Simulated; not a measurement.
# V_Cl (site 2) (0) in a 96-atom cell of AlCl3 (C2/m), part 2 of 2

How does the lattice of AlCl3 (C2/m) respond to V_Cl (site 2) at charge 0, and which states lie at the filling edge? The model is a cell of 96 host atoms with 1 Cl taken out.

Plane-wave PAW DFT, PBEsol; relaxation and single points of a defect supercell.

So far: Set-up; Relaxing the atoms, PBEsol.

**3. Single point**

Level of this step: plane-wave PAW DFT, PBEsol; single point of a neutral defect supercell on the structure relaxed with PBEsol.

This run also reports how far each state near the gap is spread, and the spin density at the nuclei.

Input file q0_M1.point/input.yaml:

```yaml
crystal:
  checkpoint: "../q0_M1.relax_smeared.run"
  host: checkpoint
basis:
  ecutwfc: 420
  xc_grid: 2
hamiltonian:
  xc: pbesol
kpoints:
  mp_grid: { grid: [1, 1, 1] }
magnetization:
  spin_polarized: true
  initial_magnetization: 1
  spin_locking: { lock_magnetization: hard }
scf:
  occupations: { method: fermi_dirac, width: 0.01 }
  max_iter: 60
output:
  forces: true
  eigenvalues: true
  charged_corrections:
    epsilon: [3.4, 3.4, 3.03]
    static_epsilon: [6.45, 6.46, 3.66]
    defect_position: [0.477464, 0.70219, 0.394545]
  eigenstates: { localisation: true }
  populations: true
  efg: {}
  band_densities: [{ bands: [v1, v1] }, { bands: [c1, c1] }]
  write_density: true
  write_potential: true
  volumetric_format: npy
checkpoint:
  read: "../q0_M1.relax_smeared.run"
  write: "../q0_M1.point.run"
  compress: false
  write_wavefunctions: false
  write_every: 100000
```

On the command line:

```
dft run input.yaml --threads 4 --pin off --max-ram 7536MiB --backend cpu --events-out ev --progress --plain --runs-dir out
```

Numbers of over 12 decimals in the logs are rounded to 6 here.

Output:

```text
[...]
crystal.checkpoint: the structure is that of <dir>, a `relax` run, at its step 7: its result, under pbesol at a charge of 0 e; 95 atoms read, 0 with a starting moment; crystal.structure_sha256 for this input is
[...]
Crystal: 95 atoms, lattice volume = 2303.791 Å³
Basis set: ecut = 420 eV, 45039 PW (Γ), exchange–correlation on 216×160×180 points (8 copies of the dense FFT grid, shifted against one another)
Bands: 380, of which v1, the nominal top of the filled ones, is band 285 counted from 1 (284 counted from 0)
Symmetry: 1 space group operations
[...]
k-points: 1
[...]
Starting moments: Σ|m| = 1 μB on 95 of 95 sites; this step starts from the density that it was given
[...]
SCF iter   1: F=—  HF=-88050.384300 eV  |F-HF|=—  |Δ(HF+E_count)|=         —  Δρ=2.81e-7 (↑2.80e-7 ↓2.81e-7)  dr2=1.40e-8  dr2_m=5.70e-11  M=1.000 μB ∫|m|=1.038 μB  β_m=0.30  ethr=7.80e-12  ⟨swp⟩=6.0  Hψ=1874  notcnv=0
[...]
SCF iter   2: F=-88050.384300 eV  HF=-88050.384300 eV  |F-HF|=6.68e-9  |Δ(HF+E_count)|=   3.25e-9  Δρ=2.06e-7 (↑2.06e-7 ↓2.04e-7)  dr2=7.59e-9  dr2_m=3.30e-11  M=1.000 μB ∫|m|=1.038 μB  ethr=2.45e-12  ⟨swp⟩=6.5  Hψ=3449  notcnv=0
SCF 1 converged in 2 iterations: F = -88050.384300 eV  dr2 = 7.59e-9
[...]
SCF converged after 2 iterations
Magnetization: 1.0000 μB (285.0000 up, 284.0000 down)
Absolute magnetization: 1.0396 μB (∫|ρ↑−ρ↓|, with the PAW one-centre terms)
[...]
Per-site moments (μB) at R_I (Å): [(1.1319508550706927e-5, 0.957953), (5.846519345785224e-6, 0.957861), (1.6855459022564408e-5, 0.957860), [... 92 left out ...]
Free energy (F): -88050.384300 eV
[...]
Internal energy: -88050.384300 eV  (E = F + TS)
E sigma→0 (E₀):  -88050.384300 eV
Fermi energy:    4.606749 (↑ 5.062980, ↓ 3.179236) eV
[...]
--- Forces (eV/Å), atoms counted from 1 ---
  atom   1  Al    -0.00017057    -0.00002895    -0.00012635
  atom   2  Al    -0.00006374    -0.00008336    -0.00005392
  [... 11 atoms left out ...]
  atom  14  Cl     0.00180647     0.00229127    -0.00022073
  [... 1 atom left out ...]
  atom  16  Cl    -0.00058345    -0.00024286    -0.00106549
  [... 21 atoms left out ...]
  atom  38  Cl     0.00055500    -0.00069171    -0.00001039
  atom  39  Cl     0.00090562    -0.00010677    -0.00086975
  [... 1 atom left out ...]
  atom  41  Cl    -0.00221445    -0.00055011    -0.00001169
  [... 9 atoms left out ...]
  atom  51  Al    -0.00051684    -0.00020916     0.00143962
  [... 5 atoms left out ...]
  atom  57  Al    -0.00010054     0.00008236     0.00151056
  [... 11 atoms left out ...]
  atom  69  Cl     0.00031508     0.00031251    -0.00126523
  [... 5 atoms left out ...]
  atom  75  Cl    -0.00032893    -0.00003774    -0.00107231
  [... 17 atoms left out ...]
  atom  93  Cl    -0.00026445     0.00021826    -0.00111229
  [... 2 atoms left out ...]
  max |Σ_I F_I| component: 2.12e-5 eV/Å
--- PAW observables at the nuclei: V_zz in 10²¹ V/m², potentials from the cell's mean, atoms counted from 1 ---
  [... 26 lines on atoms farther from the defect left out ...]
  atom  14  Cl V_zz =   -11.336355   η = 0.7511   by run symmetry: allowed
            electrostatic potential = -1772.268916 V   contact ρ = 24018.419371 e/Å³   contact ρ_s (e/Å³): all electrons +0.228934, valence +0.236304
  [... 2 lines on atoms farther from the defect left out ...]
  atom  16  Cl V_zz =   -12.449003   η = 0.7308   by run symmetry: allowed
[...]
atom  38  Cl V_zz =   -11.676930   η = 0.6169   by run symmetry: allowed
[...]
atom  39  Cl V_zz =   -12.434576   η = 0.7364   by run symmetry: allowed
[...]
atom  41  Cl V_zz =   -11.339170   η = 0.7522   by run symmetry: allowed
[...]
atom  51  Al V_zz =    +0.387184   η = 0.3363   by run symmetry: allowed
[...]
atom  57  Al V_zz =    +0.336226   η = 0.4321   by run symmetry: allowed
[...]
atom  69  Cl V_zz =   -11.178306   η = 0.7705   by run symmetry: allowed
[...]
atom  75  Cl V_zz =   -11.203312   η = 0.7786   by run symmetry: allowed
[...]
atom  93  Cl V_zz =   -12.341300   η = 0.1051   by run symmetry: allowed
[...]
--- Band table (eV) ---
[...]
--- Löwdin populations: 95 sites ---
  site symbol       q [e]    m [muB]
     0     Al      2.2211     0.0000
     1     Al      2.2213     0.0000
  [... 11 atoms left out ...]
    13     Cl      7.1901     0.0217
  [... 1 atom left out ...]
    15     Cl      7.1914     0.0213
  [... 21 atoms left out ...]
    37     Cl      7.1910     0.0000
    38     Cl      7.1911     0.0209
  [... 1 atom left out ...]
    40     Cl      7.1901     0.0219
  [... 9 atoms left out ...]
    50     Al      2.3390     0.3333
  [... 5 atoms left out ...]
    56     Al      2.3422     0.3401
  [... 11 atoms left out ...]
    68     Cl      7.1900     0.0242
  [... 5 atoms left out ...]
    74     Cl      7.1896     0.0246
  [... 17 atoms left out ...]
    92     Cl      7.1842     0.1133
  [... 2 atoms left out ...]
  spilling = 0.008468 (of n_electrons = 569.000000)
--- Band densities, each state counted as filled ---
  window                                       electrons  max residual (eV)  cut levels
  bands: [v1, v1]                    1.000000 + 1.000000             2.2e-5           0
  bands: [c1, c1]                    1.000000 + 1.000000             8.6e-6           0
```

Run time: 30 s. Hardware: 4 threads of Intel Xeon Platinum 8488C (Sapphire Rapids), shared host; peak memory 4.3 GiB; 1.9 min of CPU time.

States next to the filling edge at the first k-point, on the run's own zero (eigenstates.tsv). The participation number counts the atoms that a state is spread over, of 95; bands count from 0.

| spin | band | energy (eV) | occupation | participation | largest share on | share |
| --- | --- | --- | --- | --- | --- | --- |
| down | 278 | 1.032 | 1.00 | 41.7 | Cl16 | 0.05 |
| down | 279 | 1.037 | 1.00 | 37.0 | Cl61 | 0.07 |
| down | 280 | 1.040 | 1.00 | 30.6 | Cl45 | 0.08 |
| down | 281 | 1.044 | 1.00 | 33.5 | Cl64 | 0.06 |
| down | 282 | 1.059 | 1.00 | 24.9 | Cl33 | 0.11 |
| down | 283 | 1.153 | 1.00 | 58.6 | Cl33 | 0.03 |
| down | 284 | 5.206 | 0.00 | 5.9 | Al57 | 0.27 |
| down | 285 | 6.465 | 0.00 | 19.9 | Al51 | 0.14 |
| down | 286 | 6.535 | 0.00 | 42.7 | Al55 | 0.08 |
| down | 287 | 6.538 | 0.00 | 46.1 | Al53 | 0.07 |
| down | 288 | 6.588 | 0.00 | 56.5 | Al49 | 0.04 |
| up | 279 | 1.036 | 1.00 | 38.1 | Cl61 | 0.06 |
| up | 280 | 1.039 | 1.00 | 29.3 | Cl81 | 0.08 |
| up | 281 | 1.044 | 1.00 | 30.5 | Cl64 | 0.07 |
| up | 282 | 1.056 | 1.00 | 27.9 | Cl33 | 0.10 |
| up | 283 | 1.151 | 1.00 | 58.4 | Cl33 | 0.03 |
| up | 284 | 4.008 | 1.00 | 5.3 | Al57 | 0.29 |
| up | 285 | 6.118 | 0.00 | 7.4 | Al51 | 0.24 |
| up | 286 | 6.519 | 0.00 | 61.7 | Al53 | 0.05 |
| up | 287 | 6.528 | 0.00 | 57.7 | Al55 | 0.06 |
| up | 288 | 6.587 | 0.00 | 54.3 | Al58 | 0.04 |
| up | 289 | 6.598 | 0.00 | 54.3 | Al59 | 0.04 |

Under PBEsol at the zone centre alone, the highest filled state is spin up, spread over 5 of 95 atoms, and the lowest empty one, 1.20 eV above it, is spin down, spread over 6 of 95 atoms.

Valence electrons by atom (Löwdin), nearest atoms first, with the excess over far atoms of the same element, which can also hold differences between inequivalent host sites (the log counts sites from 0):

| atom | distance from the centre (Å) | electrons | excess |
| --- | --- | --- | --- |
| Al57 | 2.32 | 2.342 | 0.121 |
| Al51 | 2.32 | 2.339 | 0.118 |
| Cl14 | 3.04 | 7.190 | -0.002 |
| Cl41 | 3.05 | 7.190 | -0.002 |
| Cl16 | 3.24 | 7.191 | -0.001 |
| Cl39 | 3.24 | 7.191 | -0.001 |
| Cl69 | 3.41 | 7.190 | -0.002 |
| Cl93 | 3.41 | 7.184 | -0.008 |

The largest moments in the atoms' spheres: Cl93 0.09, Al57 0.09, Al51 0.08, Cl16 0.02, Cl75 0.02, Cl69 0.02 μB.

Isotropic hyperfine couplings from the contact spin densities (Fermi contact term with core polarisation, no dipolar part), the largest:

```
atom  isotope  distance from the centre (Å)  contact spin density (e/Å³)  A (MHz)
Al57     27Al                          2.32                         2.96    511.7
Al51     27Al                          2.32                         2.85    492.5
Cl93     35Cl                          3.41                        0.863     56.1
Cl16     35Cl                          3.24                        0.448     29.1
Cl39     35Cl                          3.24                        0.434     28.2
Cl41     35Cl                          3.05                        0.231     15.0
Cl14     35Cl                          3.04                        0.229     14.9
Cl75     35Cl                          3.41                        0.222     14.4
Cl69     35Cl                          3.41                        0.218     14.2
Al53     27Al                          5.25                       0.0706     12.2
```

Spin density in the ac plane at fractional y = 0.702, through the centre, with atoms of Al and Cl within 0.45 Å of it.

Ten even steps from '0' (0.00 e/Å³) to '9' (0.11 e/Å³), each cell a mean:
```
00000000000000000000000000000000000000000000
00000000000000000000000000000000000000000000
00000000000000000000000000000000000000000000
00000000000000000000000000000000000000000000
00000000000000000000000000000000000000000000
00000000000000000000000000000000000000000000
00000000000000000000000000000000000000000000
00000000000000000000000000000000000000000000
00000000000000000000000000000000000000000000
00000000000000000000000000000000000000000000
00000000000000000001121121000000000000000000
00000000000000000025666774100000000000000000
00000000000000000246777996200000000000000000
00000000000000000123445554100000000000000000
00000000000000000011111110000000000000000000
00000000000000000000000000000000000000000000
00000000000000000000000000000000000000000000
00000000000000000000000000000000000000000000
00000000000000000000000000000000000000000000
00000000000000000000000000000000000000000000
00000000000000000000000000000000000000000000
00000000000000000000000000000000000000000000
00000000000000000000000000000000000000000000
00000000000000000000000000000000000000000000
```
Columns run along a (15.7 Å), rows up along c (13.2 Å). Atoms in or near the plane, at fractional coordinates: Al at (0.61, 0.00), Cl at (0.28, 0.39), Cl at (0.98, 0.11), Al at (0.60, 0.51), Cl at (0.26, 0.89), Cl at (0.98, 0.60), Cl at (0.48, 0.90).

Valence density in the ac plane at fractional y = 0.702, through the centre, with atoms of Al and Cl within 0.45 Å of it. It is the smooth field of the valence electrons, not physical close to the nuclei.

Ten even steps from '0' (0.0 e/Å³) to '9' (1.7 e/Å³), each cell a mean:
```
11210000001233210011333211001110000000000000
12321000015998410025889621012232100000000000
12210000027998310138638610012443100000000000
00000000014653100026885200012331000000000000
00000000000100000001110000000000000000000000
00000000000000000000000000000000000000000000
00000000000000000000000000000000000000000000
31000000000000000000000111000000122100000023
95200012321000000000001121000013675200001588
96200135641000001111001111000124674100003873
63100134421000001111000000000112321000002688
11000011100000011110000000000000000000000122
11110000000133311000000000001110000000000000
12210000002699731000000000112321000000000000
12210000014999720000000000124542000000000000
00000000002576310000000000023421000000000000
00000000000110000000000000001100000000000000
00000000000000000000000000000000000000000000
00000000000000000000000000000000000000000000
31000000000000000000000000000000121100000123
95100012321000000000001121000013564200001588
95100135531000001111001111100124664100003964
52100123310000011211000111000112221000002687
11000011000000011110000010000010000000000122
```
Columns run along a (15.7 Å), rows up along c (13.2 Å). Atoms in or near the plane, at fractional coordinates: Al at (0.61, 0.00), Cl at (0.28, 0.39), Cl at (0.98, 0.11), Al at (0.60, 0.51), Cl at (0.26, 0.89), Cl at (0.98, 0.60), Cl at (0.48, 0.90).

Electrostatic potential energy in the ac plane at fractional y = 0.702, through the centre, with atoms of Al and Cl within 0.45 Å of it. With pseudopotentials it is smooth inside the atoms' cores, unlike the true potential.

Ten even steps from '0' (-30 eV) to '9' (9 eV), each cell a mean:
```
77778999998767887667766764444689999999999998
87789999985101688885100476667778999999999998
88889999972001799971000488887657999999999999
99999999986447999984124899998778999999999999
99999999999999999999899999999999999999999999
99999999999999999999999999999999999999999999
99999999999999999999999999999999999999999999
78999999999999999999999999999999888999999987
05899998789999999999999888999987325899998510
04899975468999998888899988767886336999997100
47889876689999987656789875444578789999998411
87778999999999887556789854553589999999999888
76678999999877787778899864445789999999999998
87788999997300278899999987777788999999999998
88889999995000289999999999885468999999999999
99999999997434799999999999987689999999999999
99999999999999999999999999999999999999999999
99999999999999999999999999999999999999999999
99999999999999999999999999999999999999999999
78999999999999999999999999999999888999999986
05899998789999999999999889999987436899998400
05899975579999998888999888877886336999997100
57889887789999987667889886444578789999998422
87778999999999876556889864564478999999999888
```
Columns run along a (15.7 Å; values clipped at the 3rd and 97th percentile), rows up along c (13.2 Å). Atoms in or near the plane, at fractional coordinates: Al at (0.61, 0.00), Cl at (0.28, 0.39), Cl at (0.98, 0.11), Al at (0.60, 0.51), Cl at (0.26, 0.89), Cl at (0.98, 0.60), Cl at (0.48, 0.90).

From the caveats of place-levels on the PBEsol run of this state at the zone centre alone, each cut to its opening words:

- charge 0 (1 μB): its only k-point is the zone centre, where a defect's energies can be off by tenths of an eV or more
- charge 0 (1 μB): flagged: stability check not made

**4. Outcome**

```yaml
charge: 0
total_moment: 1.00 μB, locked in the input
energy_gained_in_the_first_finished_relaxation_of_this_state_as_set_up: 2.29 eV, from the randomly displaced start
largest_displacement_from_the_ideal_sites: 0.29 Å
atoms_nearest_to_the_centre: Al 2.32, Al 2.32, Cl 3.04, Cl 3.05, Cl 3.24, Cl 3.24 Å
highest_filled_state_at_the_first_k_point: spin up, spread over 5 of 95 atoms
lowest_empty_state_at_the_first_k_point: 1.20 eV above it, spin down, spread over 6 of 95 atoms
largest_contact_hyperfine_coupling: 512 MHz (27Al, Al57)
```

**Reading.** At charge 0 the cell relaxes by 2.29 eV from its start (a figure that depends in part on that start) in its first finished relaxation; after the last one (PBEsol) atoms stand up to 0.29 Å from the ideal sites; at the first k-point the highest filled state is spread over 5 of 95 atoms and the lowest empty one lies 1.20 eV above it. place-levels (PBEsol) holds charge 0 at 1 μB. The energy fell by 2.291 eV from the randomly displaced start; against the sites as typed, Cl93 ends farthest off, by 0.29 Å, once the mean shift is taken out. What this leaves open: sampling at the zone centre alone can move energies of charged and open-shell states by tenths of an eV or more in cells of this size; PBEsol makes the gap too small and tends to spread out bound carriers.

[Logs are printed without paths, hosts, clocks, repeated set-up lines and the standing remarks that a program may print on its own settings, such as how far it seeks lower states.]

[Hosts, paths, dates, database ids (printed as entryN), source tags and the programs' standing remarks are cut or masked in the printed files.]

[A defect's name tells the site on which it was built; relaxed atoms can leave that site.]

[For some hosts the program warned that the k-mesh of the response run may be too coarse for force constants and the static dielectric constant; such warnings are not shown here.]
